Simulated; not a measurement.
# Calculated records

```json
{"subject": "Bands by layer and vacuum level of monolayer ZrF4", "lattice_ang": [[4.1596, -0.0, 0.0], [-0.0, 4.1596, 0.0], [0.0, 0.0, 18.8914]], "atoms": [["F", 0.0, 0.0, 0.6011], ["Zr", 0.0, 0.0, 0.5], ["F", 0.0, 0.5, 0.5], ["F", 0.5, 0.0, 0.5], ["F", 0.0, 0.0, 0.3989]], "method": "DFT, PBEsol, plane-wave PAW, default files, scalar-relativistic", "program": "unnamed code", "settings_of_one_run": "cutoff 420 eV, 6×6×1 k-mesh, Fermi-Dirac occupations, smearing width 0.02 eV, photon energies (21.2, 60, 150, 1486.7, 5414.7) eV, gaussian fwhm 0.6 eV, lorentzian fwhm at zero 0.05 eV, sample temperature 20 K, light unpolarised, analyser angle 54.7 deg from the beam (unpolarised) or the polarisation (linear), emission gaussian fwhm 0.3 eV, emission angle 30 deg from the normal, DOS method Gaussian, spectral half width 0.15 eV, supercell matrix ([1, 0, 0], [0, 1, 0], [0, 0, 1]), primitive lattice ([4.159608, 0.0, 0.0], [0.0, 4.159608, 0.0], [0.0, 0.0, 18.891423]) Å, paw", "cost": "2 runs, 27 s in all on 2 threads of Arm Neoverse V1, shared host (the runs of this entry)", "notes": "The program’s warnings: gradients without spin orbit and xc potential rough in thin density. At 1486.7 eV the valence spectrum has its highest listed peaks within 13 eV at 0.5 eV (F 2p), 2.1 eV (F 2p), 3.0 eV (F 2p) and 4.8 eV (F 2p), and the deeper Zr 4p line at 25.4 eV is higher still (without the spin–orbit splitting that a measurement shows). The affinity uses the Kohn–Sham gap, which is too small, so the true affinity is lower and the true ionisation potential usually higher.", "results": {"ionisation_potential": "10.43 eV", "electron_affinity_kohn_sham": "5.84 eV"}}
```

[Logs are printed without paths, hosts, clocks, repeated set-up lines and the standing remarks that a program may print on its own settings, such as how far it seeks lower states.]

[Hosts, paths, dates, database ids (printed as entryN), source tags and the programs' standing remarks are cut or masked in the printed files.]

[Maps of the electrostatic potential energy from the program leave out the sawtooth potential of an applied field or a dipole correction, so their vacuum need not be flat; work functions include it.]
